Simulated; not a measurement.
## ScSi2 with a Sc vacancy: unfolded bands

How much of the parent's band structure survives the defect in ScSi2 with a Sc vacancy?

Program: an electronic-structure code. Level of theory: DFT, PBE, plane-wave PAW, default files, scalar-relativistic. Results are calculated unless marked as measured.

## 1. The host crystal

Symmetry: P6/mmm, No. 191, hexagonal system. The conventional cell has a = 3.660 Å, b = 3.660 Å, c = 3.870 Å, α = 90.00°, β = 90.00°, γ = 120.00°. Nearest to Sc lie 12 Si at 2.87 Å. Nearest to Si lie 3 Si at 2.11 Å and 6 Sc at 2.87 Å. Farther neighbours are not listed.

As a file:

```cif
data_structure
_symmetry_space_group_name_H-M 'P6/mmm'
_symmetry_Int_Tables_number 191
_cell_length_a 3.6600
_cell_length_b 3.6600
_cell_length_c 3.8700
_cell_angle_alpha 90.000
_cell_angle_beta 90.000
_cell_angle_gamma 120.000
_cell_volume 44.90
loop_
_atom_site_label
_atom_site_type_symbol
_atom_site_symmetry_multiplicity
_atom_site_Wyckoff_symbol
_atom_site_fract_x
_atom_site_fract_y
_atom_site_fract_z
_atom_site_occupancy
Sc1 Sc 1 a 0.00000 0.00000 0.00000 1
Si1 Si 2 d 0.66667 0.33333 0.50000 1
```

## 2. The host crystal

The perfect host is the reference for the supercell.

input.yaml

```yaml
crystal:
  lattice:
    - [3.66, 0.0, 0.0]
    - [-1.83, 3.1696529779, 0.0]
    - [0.0, 0.0, 3.87]
  atoms:
    - { symbol: Sc, position: [0.0, 0.0, 0.0] }
    - { symbol: Si, position: [0.6666666667, 0.3333333333, 0.5] }
    - { symbol: Si, position: [0.3333333333, 0.6666666667, 0.5] }
kpoints:
  mp_grid: { grid: [6, 6, 6] }
scf:
  occupations: { method: fermi_dirac, width: 0.05 }
  n_extra_bands: 4
hamiltonian:
  xc: pbe
  pseudopotentials: { kind: paw }
output:
  forces: true
  stress: true
```

Launch:

```
> dft run input.yaml --threads 2 --pin off --max-ram 6144MiB --backend cpu --events-out ev --progress --plain --runs-dir out
```

Numbers of over 12 decimals in the logs are rounded to 6 here.

Log:

```text
scf.n_extra_bands = 4 over 10 filled bands (N_el = 19.0): the run solves 14 bands
Engine: dft, aarch64-unknown-linux-gnu
Pseudopotentials: kind: paw
Pseudopotential: Sc, paw, valence charge 11, recommended cutoff 420 eV (normal), Sc.paw
Pseudopotential: Si, paw, valence charge 4, recommended cutoff 420 eV (normal), Si.paw
Functional definition: PBE
  parameter kappa = 0.804
  parameter beta = 0.066725
  exchange = pbe_x(kappa = kappa, mu = beta*pi^2/3)
  correlation = pbe_c(beta = beta)
Crystal: 3 atoms, lattice volume = 44.896 Å³
Basis set: ecut = 420 eV, 877 PW (Γ), exchange–correlation on 50×50×54 points (8 copies of the dense FFT grid, shifted against one another)
Bands: 14, of which v1, the nominal top of the filled ones, is band 10 counted from 1 (9 counted from 0)
Symmetry: 24 space group operations
Space group: P6/mmm (ITA 191), of the structure as read, at distance tolerance 3.6e-5 Å
k-points: 28 of 216
Non-local potential: Sc, projectors of the file, l = 0: 3, l = 1: 2, l = 2: 3, l = 3: 1
Non-local potential: Si, projectors of the file, l = 0: 2, l = 1: 2, l = 2: 2
PAW form: soft (Blöchl's): semilocal exchange-correlation on the pseudo side does not see the compensation charge
PAW one-centre angular grid: Sc, 590 points (default); XC on 64 Gauss nodes
PAW one-centre angular grid: Si, 110 points (default); XC on 64 Gauss nodes
Initial density: superposition of atomic densities (neutral atoms: chi_scale 0, normalization atom), corrected by the library's trained network
Initial wavefunctions: pseudopotential atomic-orbital guess
Functional: x = pbe(κ = 0.804, μ = 0.219515), c = pbe(β = 0.066725)
SCF iter   1: F=—  HF=-3407.712152 eV  |F-HF|=—  |Δ(HF+E_count)|=         —  Δρ=2.11e-3  dr2=3.22e-3  ethr=1.77e-3  ⟨swp⟩=5.3  Hψ=2292  notcnv=0
preconditioner: auto → none  [insulator: Δε(μ)=0.173 eV  Ē_g=7.621 eV  σ=0.050 eV  W_gap=0.58  n_scr=8 (ndim 8)  ℏωp=18.4 eV  f_vac=0.000  D(μ)=1.78/eV (n_scr^D=20)  ε∞_Penn≈6.8]
SCF iter   2: F=—  HF=-3407.711478 eV  |F-HF|=—  |Δ(HF+E_count)|=   6.74e-4  Δρ=6.95e-4  dr2=1.29e-4  ethr=1.69e-5  ⟨swp⟩=1.8  Hψ=689  notcnv=0
SCF iter   3: F=—  HF=-3407.711529 eV  |F-HF|=—  |Δ(HF+E_count)|=   5.13e-5  Δρ=3.11e-4  dr2=2.21e-5  ethr=6.77e-7  ⟨swp⟩=1.7  Hψ=459  notcnv=0
SCF iter   4: F=—  HF=-3407.711476 eV  |F-HF|=—  |Δ(HF+E_count)|=   5.32e-5  Δρ=2.36e-5  dr2=1.71e-7  ethr=1.16e-7  ⟨swp⟩=2.3  Hψ=510  notcnv=0
iter 5 did not close the SCF: its close was put off for the readings that it lacked (scf_convergence_deferred on its scf_iter line)
SCF iter   5: F=-3407.711476 eV  HF=-3407.711476 eV  |F-HF|=1.66e-9  |Δ(HF+E_count)|=   8.61e-8  Δρ=3.96e-6  dr2=5.49e-9  ethr=9.02e-10  ⟨swp⟩=2.6  Hψ=639  notcnv=0
SCF iter   6: F=-3407.711476 eV  HF=-3407.711476 eV  |F-HF|=9.09e-12  |Δ(HF+E_count)|=  3.01e-10  Δρ=6.56e-7  dr2=1.04e-10  ethr=2.89e-11  ⟨swp⟩=1.5  Hψ=1142  notcnv=0
SCF 1 converged in 6 iterations: F = -3407.711476 eV  dr2 = 1.04e-10
  greatest PAW one-centre occupation: 0.998 electrons in one spin orbital (limit 2), on the Sc atom at site 0 (counted from 0), in its partial waves of l = 0
SCF converged after 6 iterations
Free energy (F): -3407.711476 eV
Harris-Foulkes:  -3407.711476 eV  (|F-HF|=9.09e-12)
Internal energy: -3407.697218 eV  (E = F + TS)
E sigma→0 (E₀):  -3407.704347 eV
Entropy (-TS):   -0.014258 eV (-4.753 meV/atom)
Fermi energy:    12.765423 eV
--- Per-component energies (eV) ---
  E_band       = -90.591940
  E_kinetic    = 357.234451
  E_local      = -842.263958  (includes V_loc(G=0)·N_el)
  E_nonlocal   = 137.893071
  E_hartree    = 305.417807
  E_xc         = -221.610632
  E_vxc        = -231.824130  (∫ρ·V_xc dr)
  E_paw        = -1982.362939  (= ΣΔE_a)
  E_vpaw       = -122.467064  (= ΣTr[D̂ρ^β])
  E_aug_tail   = 0.000020  (compensation charges beyond the density's cutoff)
  E_ewald      = -1162.005037
  E_smearing   = -0.014258  (= −TS)
  E_closure    = 0.000000  (closes the sum)
  Σ components = -3407.711476   (vs F -3407.711476, Δ=0.00e0)
--- Forces (eV/Å), atoms counted from 1 ---
  atom   1  Sc    -0.00000000     0.00000000     0.00000000
  atom   2  Si     0.00000000    -0.00000000     0.00000000
  atom   3  Si     0.00000000    -0.00000000     0.00000000
  max |Σ_I F_I| component: 9.25e-18 eV/Å
--- Stress (GPa, compression-positive) ---
       37.149371       0.000000       0.000000
        0.000000      37.149371       0.000000
        0.000000       0.000000       1.180302
  P = ⅓ Tr σ = 25.1597 GPa (251.597 kbar)
```

Run time: 0.57 s. Hardware: 2 threads of Arm Neoverse V2, shared host; peak memory 0.33 GiB; 1 s of CPU time.

This step gave:

```yaml
free_energy: -3407.7115 eV
energy_at_zero_smearing: -3407.7043 eV
smearing_term_ts: 0.01426 eV
fermi_energy: 12.77 eV
symmetry_operations: 24
pressure: 25.16 GPa
```

At this lattice the functional leaves a pressure of 25.2 GPa, which widens the bands against the functional's own equilibrium.

The run ends at a pressure of 25.16 GPa.

## 3. Relaxing the atoms

System of this step: Sc7Si16. The cell holds 23 atoms: 7 Sc and 16 Si. Cell: a = 7.427 Å, b = 7.427 Å, c = 8.280 Å, α = 75.9°, β = 104.1°, γ = 62.8°. It derives from ScSi2. How the cell was made: vacancy; removed: Sc. Nearest the centre at fractional (0.875, 0.625, 0.250): Si18 at 2.87 Å, Si16 at 2.87 Å, Si21 at 2.87 Å, Si19 at 2.87 Å, Si13 at 2.87 Å, Si12 at 2.87 Å, Si17 at 2.87 Å, Si11 at 2.87 Å.

Atoms near a foreign or missing neighbour move off the ideal sites, so they are relaxed first.

input.yaml

```yaml
crystal:
  lattice:
    - [-5.49, 3.1696529779, 3.87]
    - [-5.49, 3.1696529779, -3.87]
    - [-3.66, -6.3393059558, -3.87]
  atoms:
    - { symbol: Sc, position: [0.625, 0.875, 0.75] }
    - { symbol: Sc, position: [0.125, 0.375, 0.75] }
    - { symbol: Sc, position: [0.25, 0.75, 0.5] }
    - { symbol: Sc, position: [0.75, 0.25, 0.5] }
    - { symbol: Sc, position: [0.375, 0.125, 0.25] }
    - { symbol: Sc, position: [0.5, 0.5, 0.0] }
    - { symbol: Sc, position: [0.0, 0.0, 0.0] }
    - { symbol: Si, position: [0.6666666666, 0.6666666667, 0.5] }
    - { symbol: Si, position: [0.1666666667, 0.1666666666, 0.5] }
    - { symbol: Si, position: [0.2916666667, 0.5416666667, 0.25] }
    - { symbol: Si, position: [0.7916666667, 0.0416666667, 0.25] }
    - { symbol: Si, position: [0.9166666666, 0.4166666666, 0.0] }
    - { symbol: Si, position: [0.4166666666, 0.9166666666, 0.0] }
    - { symbol: Si, position: [0.5416666667, 0.2916666666, 0.75] }
    - { symbol: Si, position: [0.0416666666, 0.7916666666, 0.75] }
    - { symbol: Si, position: [0.8333333333, 0.8333333333, 0.5] }
    - { symbol: Si, position: [0.3333333334, 0.3333333334, 0.5] }
    - { symbol: Si, position: [0.4583333334, 0.7083333333, 0.25] }
    - { symbol: Si, position: [0.9583333334, 0.2083333333, 0.25] }
    - { symbol: Si, position: [0.0833333334, 0.5833333333, 0.0] }
    - { symbol: Si, position: [0.5833333333, 0.0833333333, 0.0] }
    - { symbol: Si, position: [0.7083333333, 0.4583333333, 0.75] }
    - { symbol: Si, position: [0.2083333333, 0.9583333333, 0.75] }
kpoints:
  mp_grid: { grid: [6, 6, 6] }
scf:
  occupations: { method: fermi_dirac, width: 0.05 }
  n_extra_bands: 24
hamiltonian:
  xc: pbe
  pseudopotentials: { kind: paw }
output:
  forces: true
relax:
  f_tol: 0.04
  max_steps: 40
```

Log:

```text
[...]
Crystal: 23 atoms, lattice volume = 359.165 Å³
Basis set: ecut = 420 eV, 7041 PW (Γ), exchange–correlation on 100×100×120 points (8 copies of the dense FFT grid, shifted against one another)
Bands: 95, of which v1, the nominal top of the filled ones, is band 71 counted from 1 (70 counted from 0)
Symmetry: 8 space group operations
[...]
k-points: 46 of 216
[...]
SCF iter   1: F=—  HF=-25123.782079 eV  |F-HF|=—  |Δ(HF+E_count)|=         —  Δρ=3.25e-3  dr2=9.35e-2  ethr=1.77e-3  ⟨swp⟩=7.3  Hψ=21839  notcnv=0  defer=47
[...]
SCF iter   6: F=-25123.765782 eV  HF=-25123.765782 eV  |F-HF|=7.94e-7  |Δ(HF+E_count)|=   3.03e-6  Δρ=1.01e-5  dr2=1.03e-6  ethr=5.36e-9  ⟨swp⟩=2.1  Hψ=13123  notcnv=0
SCF 1 converged in 6 iterations: F = -25123.765782 eV  dr2 = 1.03e-6
[...]
relax step   1: F+E_penalty+E_count = -25123.76578244 eV  Δ(F+E_penalty+E_count) = +0.000e0 eV  max|allowed force component| = 2.870e-1 eV/Å  Δτ_max = 0.0000 Å  (6 SCF iters, dr2 threshold 4.00e-5 eV, accepted)
[...]
iter 1 solved again at ethr=2.56e-4 eV; its pass at ethr=3.10e-3 eV (dr2=3.61e-1 eV) is discarded
[...]
SCF iter   6: F=-25123.926765 eV  HF=-25123.926763 eV  |F-HF|=1.72e-6  |Δ(HF+E_count)|=   6.85e-6  Δρ=1.62e-5  dr2=2.82e-6  ethr=3.65e-9  ⟨swp⟩=5.0  Hψ=13232  notcnv=0
SCF 2 converged in 6 iterations: F = -25123.926765 eV  dr2 = 2.82e-6
relax step   2: F+E_penalty+E_count = -25123.92676456 eV  Δ(F+E_penalty+E_count) = -1.610e-1 eV  max|allowed force component| = 1.409e-1 eV/Å  Δτ_max = 0.0735 Å  (6 SCF iters, dr2 threshold 5.15e-6 eV, accepted)
[...]
SCF iter   8: F=-25123.971070 eV  HF=-25123.971070 eV  |F-HF|=8.48e-10  |Δ(HF+E_count)|=   1.60e-7  Δρ=1.62e-6  dr2=1.59e-8  ethr=7.09e-11  ⟨swp⟩=5.0  Hψ=13525  notcnv=0
SCF 3 converged in 8 iterations: F = -25123.971070 eV  dr2 = 1.59e-8
[...]
relax step   3: F+E_penalty+E_count = -25123.97107032 eV  Δ(F+E_penalty+E_count) = -4.431e-2 eV  max|allowed force component| = 1.389e-1 eV/Å  Δτ_max = 0.0940 Å  (8 SCF iters, accepted)
[...]
relax step   4: F+E_penalty+E_count = -25123.99567248 eV  Δ(F+E_penalty+E_count) = -2.460e-2 eV  max|allowed force component| = 1.429e-1 eV/Å  Δτ_max = 0.0385 Å  (6 SCF iters, dr2 threshold 4.65e-6 eV, accepted)
[...]
relax step   5: F+E_penalty+E_count = -25124.26107340 eV  Δ(F+E_penalty+E_count) = -2.654e-1 eV  max|allowed force component| = 6.364e-1 eV/Å  Δτ_max = 0.1987 Å  (6 SCF iters, dr2 threshold 1.98e-5 eV, accepted)
[...]
relax step   6: F+E_penalty+E_count = -25124.92306131 eV  Δ(F+E_penalty+E_count) = -6.620e-1 eV  max|allowed force component| = 7.620e-1 eV/Å  Δτ_max = 0.1979 Å  (6 SCF iters, dr2 threshold 1.00e-4 eV, accepted)
[...]
relax step   7: F+E_penalty+E_count = -25125.73449320 eV  Δ(F+E_penalty+E_count) = -8.114e-1 eV  max|allowed force component| = 4.771e-1 eV/Å  Δτ_max = 0.2000 Å  (6 SCF iters, dr2 threshold 1.00e-4 eV, accepted)
[...]
relax step   8: F+E_penalty+E_count = -25125.88501234 eV  Δ(F+E_penalty+E_count) = -1.505e-1 eV  max|allowed force component| = 1.409e0 eV/Å  Δτ_max = 0.1993 Å  (6 SCF iters, dr2 threshold 8.92e-5 eV, accepted)
[...]
relax step   9: F+E_penalty+E_count = -25126.09391444 eV  Δ(F+E_penalty+E_count) = -2.089e-1 eV  max|allowed force component| = 7.372e-2 eV/Å  Δτ_max = 0.0713 Å  (6 SCF iters, dr2 threshold 1.00e-4 eV, accepted)
SCF iter   1: F=—  HF=-25126.098917 eV  |F-HF|=—  |Δ(HF+E_count)|=         —  Δρ=9.51e-4  dr2=8.39e-3  ethr=5.82e-5  ⟨swp⟩=2.5  Hψ=8125  notcnv=0  defer=463
[...]
SCF iter   6: F=-25126.097194 eV  HF=-25126.097194 eV  |F-HF|=4.55e-10  |Δ(HF+E_count)|=   5.69e-9  Δρ=1.55e-6  dr2=1.16e-8  ethr=7.09e-11  ⟨swp⟩=4.5  Hψ=12908  notcnv=0
SCF 10 converged in 6 iterations: F = -25126.097194 eV  dr2 = 1.16e-8
relax step  10: F+E_penalty+E_count = -25126.09719408 eV  Δ(F+E_penalty+E_count) = -3.280e-3 eV  max|allowed force component| = 2.228e-2 eV/Å  Δτ_max = 0.0112 Å  (6 SCF iters, accepted)
SCF converged after 6 iterations
Free energy (F): -25126.097194 eV
[...]
Internal energy: -25125.995523 eV  (E = F + TS)
E sigma→0 (E₀):  -25126.046358 eV
Entropy (-TS):   -0.101671 eV (-4.420 meV/atom)
Fermi energy:    11.537208 eV
[...]
--- Forces (eV/Å), atoms counted from 1 ---
  atom   1  Sc     0.01042780     0.01806148     0.00000000
  atom   2  Sc    -0.01042780    -0.01806148    -0.00000000
  atom   3  Sc     0.00001031    -0.00558188     0.00000000
  atom   4  Sc    -0.00483921    -0.00278201     0.00000000
  atom   5  Sc    -0.00000000     0.00000000     0.00000000
  atom   6  Sc    -0.00001031     0.00558188     0.00000000
  atom   7  Sc     0.00483921     0.00278201     0.00000000
  atom   8  Si     0.00190042    -0.00073766    -0.00398979
  atom   9  Si     0.00190042    -0.00073766     0.00398979
  atom  10  Si     0.00017310    -0.00009994     0.02228112
  atom  11  Si     0.00017310    -0.00009994    -0.02228112
  atom  12  Si     0.00158904    -0.00127698     0.00398979
  atom  13  Si     0.00158904    -0.00127698    -0.00398979
  atom  14  Si     0.00506601    -0.00292486     0.00000000
  atom  15  Si     0.00506601    -0.00292486     0.00000000
  atom  16  Si    -0.00158904     0.00127698    -0.00398979
  atom  17  Si    -0.00158904     0.00127698     0.00398979
  atom  18  Si    -0.00017310     0.00009994    -0.02228112
  atom  19  Si    -0.00017310     0.00009994     0.02228112
  atom  20  Si    -0.00190042     0.00073766     0.00398979
  atom  21  Si    -0.00190042     0.00073766    -0.00398979
  atom  22  Si    -0.00506601     0.00292486     0.00000000
  atom  23  Si    -0.00506601     0.00292486     0.00000000
  max |Σ_I F_I| component: 1.13e-17 eV/Å
--- Relaxed structure (10 steps of the walk, 10 accepted, 0 SCFs on fresh bases) ---
  F+E_penalty+E_count = -25126.09719408 eV   max|allowed force component| = 2.228e-2 eV/Å
  atoms:
    - { symbol: Sc, position: [0.632962, 0.867038, 0.765924] }
    - { symbol: Sc, position: [0.117038, 0.382962, 0.734076] }
    - { symbol: Sc, position: [0.276653, 0.726193, 0.550460] }
    - { symbol: Sc, position: [0.773807, 0.223347, 0.550460] }
    - { symbol: Sc, position: [0.375, 0.125000, 0.250000] }
    - { symbol: Sc, position: [0.473347, 0.523807, -0.050460] }
    - { symbol: Sc, position: [-0.023807, 0.026653, -0.050460] }
    - { symbol: Si, position: [0.642464, 0.681735, 0.472877] }
    - { symbol: Si, position: [0.154612, 0.169587, 0.472877] }
    - { symbol: Si, position: [0.210824, 0.669486, 0.250000] }
    - { symbol: Si, position: [0.919486, -0.039176, 0.250000] }
    - { symbol: Si, position: [0.931735, 0.392464, 0.027123] }
    - { symbol: Si, position: [0.419587, 0.904612, 0.027123] }
    - { symbol: Si, position: [0.534187, 0.284187, 0.75] }
    - { symbol: Si, position: [0.034187, 0.784187, 0.750000] }
    - { symbol: Si, position: [0.818265, 0.857536, 0.472877] }
    - { symbol: Si, position: [0.330413, 0.345388, 0.472877] }
    - { symbol: Si, position: [0.539176, 0.580514, 0.25] }
    - { symbol: Si, position: [0.830514, 0.289176, 0.25] }
    - { symbol: Si, position: [0.107536, 0.568265, 0.027123] }
    - { symbol: Si, position: [0.595388, 0.080413, 0.027123] }
    - { symbol: Si, position: [0.715813, 0.465813, 0.75] }
    - { symbol: Si, position: [0.215813, 0.965813, 0.750000] }
```

It took 5.1 min on 2 threads; peak memory 1.5 GiB; 10 min of CPU time.

This run has no spin polarisation although its electron count is odd.

Step by step:

```csv
step,energy less that of the first step (eV),largest force component (eV/Å)
1,0.0000,0.2870
2,-0.1610,0.1409
3,-0.2053,0.1389
4,-0.2299,0.1429
5,-0.4953,0.6364
6,-1.1573,0.7620
7,-1.9687,0.4771
8,-2.1192,1.4092
9,-2.3281,0.0737
10,-2.3314,0.0223
```

The run keeps the 8 symmetry operations that it works with, so distortions that break them were not tested.

The atoms that moved most (Å):

```csv
atom,dx,dy,dz,length
Si19,0.258,-0.149,-0.808,0.861
Si11,-0.258,0.149,0.808,0.861
Si10,-0.258,0.149,-0.808,0.861
Si18,0.258,-0.149,0.808,0.861
Sc4,-0.169,-0.329,0.000,0.370
Sc3,-0.200,-0.311,0.000,0.370
Sc6,0.200,0.311,0.000,0.370
Sc7,0.169,0.329,0.000,0.370
```

Final coordinates:

```cif
data_structure
_symmetry_space_group_name_H-M 'P 1'
_symmetry_Int_Tables_number 1
_cell_length_a 7.4272
_cell_length_b 7.4272
_cell_length_c 8.2801
_cell_angle_alpha 75.905
_cell_angle_beta 104.095
_cell_angle_gamma 62.806
_cell_volume 359.16
loop_
_atom_site_label
_atom_site_type_symbol
_atom_site_fract_x
_atom_site_fract_y
_atom_site_fract_z
_atom_site_occupancy
Sc1 Sc 0.63296 0.86704 0.76592 1
Sc2 Sc 0.11704 0.38296 0.73408 1
Sc3 Sc 0.27665 0.72619 0.55046 1
Sc4 Sc 0.77381 0.22335 0.55046 1
Sc5 Sc 0.37500 0.12500 0.25000 1
Sc6 Sc 0.47335 0.52381 0.94954 1
Sc7 Sc 0.97619 0.02665 0.94954 1
Si8 Si 0.64246 0.68173 0.47288 1
Si9 Si 0.15461 0.16959 0.47288 1
Si10 Si 0.21082 0.66949 0.25000 1
Si11 Si 0.91949 0.96082 0.25000 1
Si12 Si 0.93173 0.39246 0.02712 1
Si13 Si 0.41959 0.90461 0.02712 1
Si14 Si 0.53419 0.28419 0.75000 1
Si15 Si 0.03419 0.78419 0.75000 1
Si16 Si 0.81827 0.85754 0.47288 1
Si17 Si 0.33041 0.34539 0.47288 1
Si18 Si 0.53918 0.58051 0.25000 1
Si19 Si 0.83051 0.28918 0.25000 1
Si20 Si 0.10754 0.56827 0.02712 1
Si21 Si 0.59539 0.08041 0.02712 1
Si22 Si 0.71581 0.46581 0.75000 1
Si23 Si 0.21581 0.96581 0.75000 1
```

Numbers from this step:

```yaml
free_energy: -25126.0972 eV
energy_at_zero_smearing: -25126.0464 eV
smearing_term_ts: 0.1017 eV
fermi_energy: 11.54 eV
symmetry_operations: 8
```

The relaxation ends 101 meV an atom lower, with a largest force component of 0.022 eV/Å.

(Part 1 of 3 ends here.)

[Logs are printed without paths, hosts, clocks, repeated set-up lines and the standing remarks that a program may print on its own settings, such as how far it seeks lower states.]

[Hosts, paths, dates, database ids (printed as entryN), source tags and the programs' standing remarks are cut or masked in the printed files.]

[Maps of the electrostatic potential energy from the program leave out the sawtooth potential of an applied field or a dipole correction, so their vacuum need not be flat; work functions include it.]
